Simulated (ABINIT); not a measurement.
# Beyond one shot: Selenium (P3_121, 3 atoms a cell)

Wanted: G0W0 and self-consistent gaps of Selenium (P3_121, 3 atoms a cell), with the cost of the cycles.

Calculated with ABINIT 10.8.3; PBE and many-body steps on it, plane waves.

**The experiments to reproduce.**

- Gap 1.68 eV: quasiparticle gap from dI/dV; STS; 78 K; film (ultrathin trigonal Se film on Te film) (“Selenium / Tellurium Two-Dimensional Structures: from Isovalent Se Dopants in Te to Atomically Thin Se Films”, 2023, arxiv:2307.02723).

- Gap 1.95 ± 0.04 eV: optical gap from Tauc plot, consistent with EQE derivative; UV-vis absorption; film (evaporated film annealed at 200 C for 2 min) (“Ultrathin high band gap solar cells with improved efficiencies from the world’s oldest photovoltaic material”, 2017, pmc:5613033).

Most raw output is cut from this account.

## (1) The structure

It takes space group P3_121 (No. 152, trigonal). The conventional cell has a = 4.366 Å, b = 4.366 Å, c = 4.954 Å, α = 90.00°, β = 90.00°, γ = 120.00°. Se has 2 Se at 2.37 Å nearest.

The cell and positions come from the Crystallography Open Database and are kept as given unless a step says otherwise.

## (2) Empty states on the mesh, 3×3×2 mesh, 90 bands

This step: ABINIT 10.8.3; DFT, PBE, plane waves, norm-conserving pseudopotentials.

The sums over transitions need many empty states on a uniform mesh; this step solves for them.

Input file run.abi:

```
acell 3*1.0 Angstrom
rprim 
  4.366199999998 0.000000000000 0.000000000000
  -2.183099999999 3.781240118002 0.000000000000
  0.000000000000 0.000000000000 4.953600000000
ntypat 1
znucl 34
natom 3
typat 1 1 1
xred 
  0.225400000000 0.000000000000 0.333333333333
  0.000000000000 0.225400000000 0.666666666667
  0.774600000000 0.774600000000 -0.000000000000
pp_dirpath "pseudos"
pseudos "Se.upf"
ecut 48
ngkpt 3 3 2
nshiftk 1
shiftk 0 0 0
kptopt 1
chksymbreak 0
iscf -2
irdden 1
istwfk *1
nband 90
nbdbuf 8
tolwfr 1e-09
nstep 60
prtvol 0
indata_prefix "in"
outdata_prefix "out"
tmpdata_prefix "tmp"
```

Run with:

```
$ OMP_NUM_THREADS=1 mpirun -n 4 abinit run.abi > log
```

The job ended after 31 s (4 MPI ranks of Arm Neoverse V2, shared host; peak memory 0.39 GiB).

This step gave:

```
gap                                                           : 1.261 eV
k of the valence top                                          : 0.3333, 0.3333, 0.5
k of the conduction bottom                                    : 0.3333, 0.3333, 0.5
least direct gap                                              : 1.261 eV
k points computed                                             : 6
lowest point of the top converged band, above the valence top : 34.03 eV
```

On this mesh the gap is 1.261 eV.

The density comes from a self-consistent run that is not shown.

## (3) Screening, 3×3×2 mesh, 82 bands, screening to 87.1 eV

The RPA dielectric matrix is built and inverted for each q.

This step: RPA screening on PBE, plane waves, norm-conserving pseudopotentials.

run.abi, as its differences from that of step 2:

```diff
@@ -21,10 +21,11 @@
 chksymbreak 0
-iscf -2
-irdden 1
 istwfk *1
-nband 90
-nbdbuf 8
-tolwfr 1e-09
-nstep 60
-prtvol 0
+occopt 1
+irdwfk 1
+optdriver 3
+nband 82
+ecuteps 3.2
+inclvkb 2
+awtr 1
+symchi 1
 indata_prefix "in"
```

It took 29 s on 4 MPI ranks; peak memory 1.6 GiB; 1.9 min of CPU time.

Numbers from this step:

```yaml
eps_infinity_with_local_fields_on_this_mesh_along_the_program_s_q_direction: 15.72
the_same_without_local_fields: 17.86
plasma_frequency: 34.84 eV
plane_waves_in_the_screening_matrix: 157
```

Local fields lower ε∞ by 12 %. On a Γ-centred mesh this coarse the value itself is usually too large, while a short band sum pulls it down.

## (4) G0W0

The self-energy is evaluated for the states that the input lists, and the levels follow from it, in one-shot runs by the linearised quasiparticle equation.

This step: G0W0 on PBE, plane waves, norm-conserving pseudopotentials.

run.abi, as its differences from that of step 3:

```diff
@@ -24,8 +24,17 @@
 irdwfk 1
-optdriver 3
+optdriver 4
 nband 82
+gwcalctyp 0
+ecutsigx 48
+symsigma 1
+nkptgw 2
+kptgw 
+  0.3333333333 0.3333333333 0.5000000000
+  0.0000000000 0.0000000000 0.0000000000
+bdgw 
+  35 39
+  34 38
 ecuteps 3.2
-inclvkb 2
-awtr 1
-symchi 1
+irdscr 1
+ppmodel 1
 indata_prefix "in"
```

The job ended after 5.1 s (4 MPI ranks; peak memory 1 GiB).

Numbers from this step:

- G0W0 gap on the points computed: 1.904 eV
- starting gap on the mesh: 1.261 eV
- k of the valence top: 0.3333, 0.3333, 0.5
- k of the conduction bottom: 0.3333, 0.3333, 0.5
- Z at the valence top: 0.784
- Z at the conduction bottom: 0.789
- least direct G0W0 gap on the computed points: 1.904 eV

The gap on the mesh goes from 1.26 eV to 1.90 eV, a correction of +0.64 eV.

## (5) QSGW, cycle 1

This step: QSGW on PBE, plane waves, norm-conserving pseudopotentials.

run.abi, as its differences from that of step 4:

```diff
@@ -26,12 +26,20 @@
 nband 82
-gwcalctyp 0
+gwcalctyp 28
 ecutsigx 48
-symsigma 1
-nkptgw 2
+symsigma 0
+nkptgw 6
 kptgw 
+  0.0000000000 0.0000000000 0.0000000000
+  0.3333333333 0.0000000000 0.0000000000
+  0.3333333333 0.3333333333 0.0000000000
+  0.0000000000 0.0000000000 0.5000000000
+  0.3333333333 0.0000000000 0.5000000000
   0.3333333333 0.3333333333 0.5000000000
-  0.0000000000 0.0000000000 0.0000000000
 bdgw 
-  35 39
-  34 38
+  31 53
+  31 53
+  31 53
+  31 53
+  31 53
+  31 53
 ecuteps 3.2
@@ -39,2 +47,3 @@
 ppmodel 1
+rhoqpmix 0.3
 indata_prefix "in"
```

It took 80 s on 4 MPI ranks; peak memory 2.5 GiB; 5.3 min of CPU time.

Numbers from this step:

| Item | Value |
| --- | --- |
| quasiparticle gap on the mesh | 1.939 eV |
| gap of the density functional on the mesh | 1.261 eV |
| k of the valence top | 0.3333, 0.3333, 0.5 |
| k of the conduction bottom | 0, 0, 0.5 |
| Z at the valence top | 1 |
| Z at the conduction bottom | 1 |
| least direct quasiparticle gap on the computed points | 2.046 eV |

Against G0W0 in ABINIT (3×3×2 mesh, 82 bands, screening to 87.1 eV, Godby-Needs plasmon pole), the gap moves by +0.035 eV.

## (6) Screening, 3×3×2 mesh, 82 bands, screening to 87.1 eV

This step: RPA screening on PBE, plane waves, norm-conserving pseudopotentials.

Input file run.abi:

```
acell 3*1.0 Angstrom
rprim 
  4.366199999998 0.000000000000 0.000000000000
  -2.183099999999 3.781240118002 0.000000000000
  0.000000000000 0.000000000000 4.953600000000
ntypat 1
znucl 34
natom 3
typat 1 1 1
xred 
  0.225400000000 0.000000000000 0.333333333333
  0.000000000000 0.225400000000 0.666666666667
  0.774600000000 0.774600000000 -0.000000000000
pp_dirpath "pseudos"
pseudos "Se.upf"
ecut 48
ngkpt 3 3 2
nshiftk 1
shiftk 0 0 0
kptopt 1
chksymbreak 0
istwfk *1
occopt 1
irdwfk 1
optdriver 3
nband 82
ecuteps 3.2
inclvkb 2
awtr 1
symchi 1
gwcalctyp 28
mbpt_sciss 0.911 eV
nqptdm 1
qptdm 
  0 0 0
indata_prefix "in"
outdata_prefix "out"
tmpdata_prefix "tmp"
```

Elapsed: 12 s, on 4 MPI ranks; peak memory 1.4 GiB.

This step gave:

| Item | Value |
| --- | --- |
| ε∞ with local fields, on this mesh, along the program's q direction | 11.79 |
| the same without local fields | 13.30 |
| plasma frequency | 34.84 eV |
| plane waves in the screening matrix | 157 |

This screening uses the functional's bands under a rigid shift, the mean opening of the cycle before.

## (7) Screening, 3×3×2 mesh, 82 bands, screening to 87.1 eV

This step: RPA screening on PBE from quasiparticle energies and orbitals, plane waves, norm-conserving pseudopotentials.

run.abi, as its differences from that of step 6:

```diff
@@ -30,7 +30,11 @@
 symchi 1
+irdqps 1
 gwcalctyp 28
-mbpt_sciss 0.911 eV
-nqptdm 1
+nqptdm 5
 qptdm 
-  0 0 0
+  0.3333333333 0.0000000000 0.0000000000
+  0.3333333333 0.3333333333 0.0000000000
+  0.0000000000 0.0000000000 0.5000000000
+  0.3333333333 0.0000000000 0.5000000000
+  0.3333333333 0.3333333333 0.5000000000
 indata_prefix "in"
```

Input file mrgscr.stdin:

```
2
merged
q0_SCR
out_SCR
1
```

Run with:

```
$ OMP_NUM_THREADS=1 mpirun -n 4 abinit run.abi > log; mrgscr < mrgscr.stdin
```

The job ended after 18 s (4 MPI ranks; peak memory 1.4 GiB; 73 s of CPU time).

Numbers from this step:

```
plasma frequency                    : 34.84 eV
plane waves in the screening matrix : 157
```

This screening reads the quasiparticle levels of the cycle before.

## (8) QSGW, cycle 2

The corrected levels of the last cycle go back in.

This step: QSGW on PBE, plane waves, norm-conserving pseudopotentials.

run.abi, as its differences from that of step 7:

```diff
@@ -24,12 +24,10 @@
 irdwfk 1
-optdriver 3
+optdriver 4
 nband 82
-ecuteps 3.2
-inclvkb 2
-awtr 1
-symchi 1
-irdqps 1
 gwcalctyp 28
-nqptdm 5
-qptdm 
+ecutsigx 48
+symsigma 0
+nkptgw 6
+kptgw 
+  0.0000000000 0.0000000000 0.0000000000
   0.3333333333 0.0000000000 0.0000000000
@@ -39,2 +37,14 @@
   0.3333333333 0.3333333333 0.5000000000
+bdgw 
+  31 53
+  31 53
+  31 53
+  31 53
+  31 53
+  31 53
+ecuteps 3.2
+irdscr 1
+ppmodel 1
+irdqps 1
+rhoqpmix 0.3
 indata_prefix "in"
```

Run with:

```
$ OMP_NUM_THREADS=1 mpirun -n 4 abinit run.abi > log
```

The job ended after 81 s (4 MPI ranks; peak memory 2.5 GiB; 5.4 min of CPU time).

This step gave:

```yaml
quasiparticle_gap_on_the_mesh: 2.006 eV
gap_of_the_density_functional_on_the_mesh: 1.261 eV
k_of_the_valence_top: 0.3333, 0.3333, 0.5
k_of_the_conduction_bottom: 0, 0, 0.5
least_direct_quasiparticle_gap_on_the_computed_points: 2.087 eV
```

Against the cycle before, the gap moves by +0.067 eV.

## (9) Screening, 3×3×2 mesh, 82 bands, screening to 87.1 eV

This step: RPA screening on PBE, plane waves, norm-conserving pseudopotentials.

Input file run.abi:

```
acell 3*1.0 Angstrom
rprim 
  4.366199999998 0.000000000000 0.000000000000
  -2.183099999999 3.781240118002 0.000000000000
  0.000000000000 0.000000000000 4.953600000000
ntypat 1
znucl 34
natom 3
typat 1 1 1
xred 
  0.225400000000 0.000000000000 0.333333333333
  0.000000000000 0.225400000000 0.666666666667
  0.774600000000 0.774600000000 -0.000000000000
pp_dirpath "pseudos"
pseudos "Se.upf"
ecut 48
ngkpt 3 3 2
nshiftk 1
shiftk 0 0 0
kptopt 1
chksymbreak 0
istwfk *1
occopt 1
irdwfk 1
optdriver 3
nband 82
ecuteps 3.2
inclvkb 2
awtr 1
symchi 1
gwcalctyp 28
mbpt_sciss 0.972 eV
nqptdm 1
qptdm 
  0 0 0
indata_prefix "in"
outdata_prefix "out"
tmpdata_prefix "tmp"
```

Elapsed: 12 s, on 4 MPI ranks; peak memory 1.6 GiB.

Numbers from this step:

```
ε∞ with local fields, on this mesh, along the program's q direction : 11.62
the same without local fields                                       : 13.09
plasma frequency                                                    : 34.84 eV
plane waves in the screening matrix                                 : 157
```

This screening uses the functional's bands under a rigid shift, the mean opening of the cycle before.

## (10) Screening, 3×3×2 mesh, 82 bands, screening to 87.1 eV

This step: RPA screening on PBE from quasiparticle energies and orbitals, plane waves, norm-conserving pseudopotentials.

run.abi, as its differences from that of step 9:

```diff
@@ -30,7 +30,11 @@
 symchi 1
+irdqps 1
 gwcalctyp 28
-mbpt_sciss 0.972 eV
-nqptdm 1
+nqptdm 5
 qptdm 
-  0 0 0
+  0.3333333333 0.0000000000 0.0000000000
+  0.3333333333 0.3333333333 0.0000000000
+  0.0000000000 0.0000000000 0.5000000000
+  0.3333333333 0.0000000000 0.5000000000
+  0.3333333333 0.3333333333 0.5000000000
 indata_prefix "in"
```

mrgscr.stdin is that of step 7.

Run with:

```
$ OMP_NUM_THREADS=1 mpirun -n 4 abinit run.abi > log; mrgscr < mrgscr.stdin
```

Wall time 19 s (4 MPI ranks); peak memory 1.4 GiB.

This step gave:

- plasma frequency: 34.84 eV
- plane waves in the screening matrix: 157

This screening reads the quasiparticle levels of the cycle before.

## (11) QSGW, cycle 3

This step: QSGW on PBE, plane waves, norm-conserving pseudopotentials.

run.abi, as its differences from that of step 10:

```diff
@@ -24,12 +24,10 @@
 irdwfk 1
-optdriver 3
+optdriver 4
 nband 82
-ecuteps 3.2
-inclvkb 2
-awtr 1
-symchi 1
-irdqps 1
 gwcalctyp 28
-nqptdm 5
-qptdm 
+ecutsigx 48
+symsigma 0
+nkptgw 6
+kptgw 
+  0.0000000000 0.0000000000 0.0000000000
   0.3333333333 0.0000000000 0.0000000000
@@ -39,2 +37,14 @@
   0.3333333333 0.3333333333 0.5000000000
+bdgw 
+  31 53
+  31 53
+  31 53
+  31 53
+  31 53
+  31 53
+ecuteps 3.2
+irdscr 1
+ppmodel 1
+irdqps 1
+rhoqpmix 0.3
 indata_prefix "in"
```

Run with:

```
$ OMP_NUM_THREADS=1 mpirun -n 4 abinit run.abi > log
```

Elapsed: 81 s, on 4 MPI ranks; peak memory 2.5 GiB.

Numbers from this step:

```yaml
quasiparticle_gap_on_the_mesh: 2.062 eV
gap_of_the_density_functional_on_the_mesh: 1.261 eV
k_of_the_valence_top: 0.3333, 0.3333, 0.5
k_of_the_conduction_bottom: 0, 0, 0.5
least_direct_quasiparticle_gap_on_the_computed_points: 2.104 eV
```

Against the cycle before, the gap moves by +0.056 eV.

## (12) Screening, 3×3×2 mesh, 82 bands, screening to 87.1 eV

This step: RPA screening on PBE, plane waves, norm-conserving pseudopotentials.

Input file run.abi:

```
acell 3*1.0 Angstrom
rprim 
  4.366199999998 0.000000000000 0.000000000000
  -2.183099999999 3.781240118002 0.000000000000
  0.000000000000 0.000000000000 4.953600000000
ntypat 1
znucl 34
natom 3
typat 1 1 1
xred 
  0.225400000000 0.000000000000 0.333333333333
  0.000000000000 0.225400000000 0.666666666667
  0.774600000000 0.774600000000 -0.000000000000
pp_dirpath "pseudos"
pseudos "Se.upf"
ecut 48
ngkpt 3 3 2
nshiftk 1
shiftk 0 0 0
kptopt 1
chksymbreak 0
istwfk *1
occopt 1
irdwfk 1
optdriver 3
nband 82
ecuteps 3.2
inclvkb 2
awtr 1
symchi 1
gwcalctyp 28
mbpt_sciss 0.996 eV
nqptdm 1
qptdm 
  0 0 0
indata_prefix "in"
outdata_prefix "out"
tmpdata_prefix "tmp"
```

Wall time 12 s (4 MPI ranks); peak memory 1.6 GiB.

This step gave:

```
ε∞ with local fields, on this mesh, along the program's q direction : 11.55
the same without local fields                                       : 13.01
plasma frequency                                                    : 34.84 eV
plane waves in the screening matrix                                 : 157
```

This screening uses the functional's bands under a rigid shift, the mean opening of the cycle before.

## (13) Screening, 3×3×2 mesh, 82 bands, screening to 87.1 eV

This step: RPA screening on PBE from quasiparticle energies and orbitals, plane waves, norm-conserving pseudopotentials.

run.abi, as its differences from that of step 12:

```diff
@@ -30,7 +30,11 @@
 symchi 1
+irdqps 1
 gwcalctyp 28
-mbpt_sciss 0.996 eV
-nqptdm 1
+nqptdm 5
 qptdm 
-  0 0 0
+  0.3333333333 0.0000000000 0.0000000000
+  0.3333333333 0.3333333333 0.0000000000
+  0.0000000000 0.0000000000 0.5000000000
+  0.3333333333 0.0000000000 0.5000000000
+  0.3333333333 0.3333333333 0.5000000000
 indata_prefix "in"
```

mrgscr.stdin is that of step 10.

Run with:

```
$ OMP_NUM_THREADS=1 mpirun -n 4 abinit run.abi > log; mrgscr < mrgscr.stdin
```

The job ended after 19 s (4 MPI ranks; peak memory 1.4 GiB).

Numbers from this step:

| Quantity | Value |
| --- | --- |
| plasma frequency | 34.84 eV |
| plane waves in the screening matrix | 157 |

This screening reads the quasiparticle levels of the cycle before.

## (14) QSGW, cycle 4

This step: QSGW on PBE, plane waves, norm-conserving pseudopotentials.

run.abi, as its differences from that of step 13:

```diff
@@ -24,12 +24,10 @@
 irdwfk 1
-optdriver 3
+optdriver 4
 nband 82
-ecuteps 3.2
-inclvkb 2
-awtr 1
-symchi 1
-irdqps 1
 gwcalctyp 28
-nqptdm 5
-qptdm 
+ecutsigx 48
+symsigma 0
+nkptgw 6
+kptgw 
+  0.0000000000 0.0000000000 0.0000000000
   0.3333333333 0.0000000000 0.0000000000
@@ -39,2 +37,14 @@
   0.3333333333 0.3333333333 0.5000000000
+bdgw 
+  31 53
+  31 53
+  31 53
+  31 53
+  31 53
+  31 53
+ecuteps 3.2
+irdscr 1
+ppmodel 1
+irdqps 1
+rhoqpmix 0.3
 indata_prefix "in"
```

Run with:

```
$ OMP_NUM_THREADS=1 mpirun -n 4 abinit run.abi > log
```

Run time: 81 s. Hardware: 4 MPI ranks; peak memory 2.5 GiB.

This step gave:

```yaml
quasiparticle_gap_on_the_mesh: 2.09 eV
gap_of_the_density_functional_on_the_mesh: 1.261 eV
k_of_the_valence_top: 0.3333, 0.3333, 0.5
k_of_the_conduction_bottom: 0, 0, 0.5
least_direct_quasiparticle_gap_on_the_computed_points: 2.113 eV
```

Against the cycle before, the gap moves by +0.028 eV.

## (15) Screening, 3×3×2 mesh, 82 bands, screening to 87.1 eV

This step: RPA screening on PBE, plane waves, norm-conserving pseudopotentials.

Input file run.abi:

```
acell 3*1.0 Angstrom
rprim 
  4.366199999998 0.000000000000 0.000000000000
  -2.183099999999 3.781240118002 0.000000000000
  0.000000000000 0.000000000000 4.953600000000
ntypat 1
znucl 34
natom 3
typat 1 1 1
xred 
  0.225400000000 0.000000000000 0.333333333333
  0.000000000000 0.225400000000 0.666666666667
  0.774600000000 0.774600000000 -0.000000000000
pp_dirpath "pseudos"
pseudos "Se.upf"
ecut 48
ngkpt 3 3 2
nshiftk 1
shiftk 0 0 0
kptopt 1
chksymbreak 0
istwfk *1
occopt 1
irdwfk 1
optdriver 3
nband 82
ecuteps 3.2
inclvkb 2
awtr 1
symchi 1
gwcalctyp 28
mbpt_sciss 1.012 eV
nqptdm 1
qptdm 
  0 0 0
indata_prefix "in"
outdata_prefix "out"
tmpdata_prefix "tmp"
```

Elapsed: 12 s, on 4 MPI ranks; peak memory 1.6 GiB; 50 s of CPU time.

This step gave:

```
ε∞ with local fields, on this mesh, along the program's q direction : 11.50
the same without local fields                                       : 12.96
plasma frequency                                                    : 34.84 eV
plane waves in the screening matrix                                 : 157
```

This screening uses the functional's bands under a rigid shift, the mean opening of the cycle before.

## (16) Screening, 3×3×2 mesh, 82 bands, screening to 87.1 eV

This step: RPA screening on PBE from quasiparticle energies and orbitals, plane waves, norm-conserving pseudopotentials.

run.abi, as its differences from that of step 15:

```diff
@@ -30,7 +30,11 @@
 symchi 1
+irdqps 1
 gwcalctyp 28
-mbpt_sciss 1.012 eV
-nqptdm 1
+nqptdm 5
 qptdm 
-  0 0 0
+  0.3333333333 0.0000000000 0.0000000000
+  0.3333333333 0.3333333333 0.0000000000
+  0.0000000000 0.0000000000 0.5000000000
+  0.3333333333 0.0000000000 0.5000000000
+  0.3333333333 0.3333333333 0.5000000000
 indata_prefix "in"
```

mrgscr.stdin is that of step 13.

Run with:

```
$ OMP_NUM_THREADS=1 mpirun -n 4 abinit run.abi > log; mrgscr < mrgscr.stdin
```

Run time: 19 s. Hardware: 4 MPI ranks; peak memory 1.4 GiB; 74 s of CPU time.

Numbers from this step:

| Quantity | Value |
| --- | --- |
| plasma frequency | 34.84 eV |
| plane waves in the screening matrix | 157 |

This screening reads the quasiparticle levels of the cycle before.

(Continued in part 2 of 2.)

[Paths, hosts, dates, memory and timing lines, banners, echoed tables and standing remarks are left out of the program output.]

[Logs are printed without paths, hosts, clocks, repeated set-up lines and the standing remarks that a program may print on its own settings, such as how far it seeks lower states.]

[Runs of the session that timed out or met a known fault of the program may be left out.]

[Hosts, paths, dates, database ids (printed as entryN), source tags and the programs' standing remarks are cut or masked in the printed files.]

[G0W0 gaps are taken among the corrected bands and points alone; a level outside them can change the order at an edge.]

[Where the unnamed code stands beside ABINIT at settings called matched, ABINIT's density can come from a denser mesh and the files from another edition; pairs whose starting gaps differed by over 0.03 eV were left out, so agreement reads better than it is.]
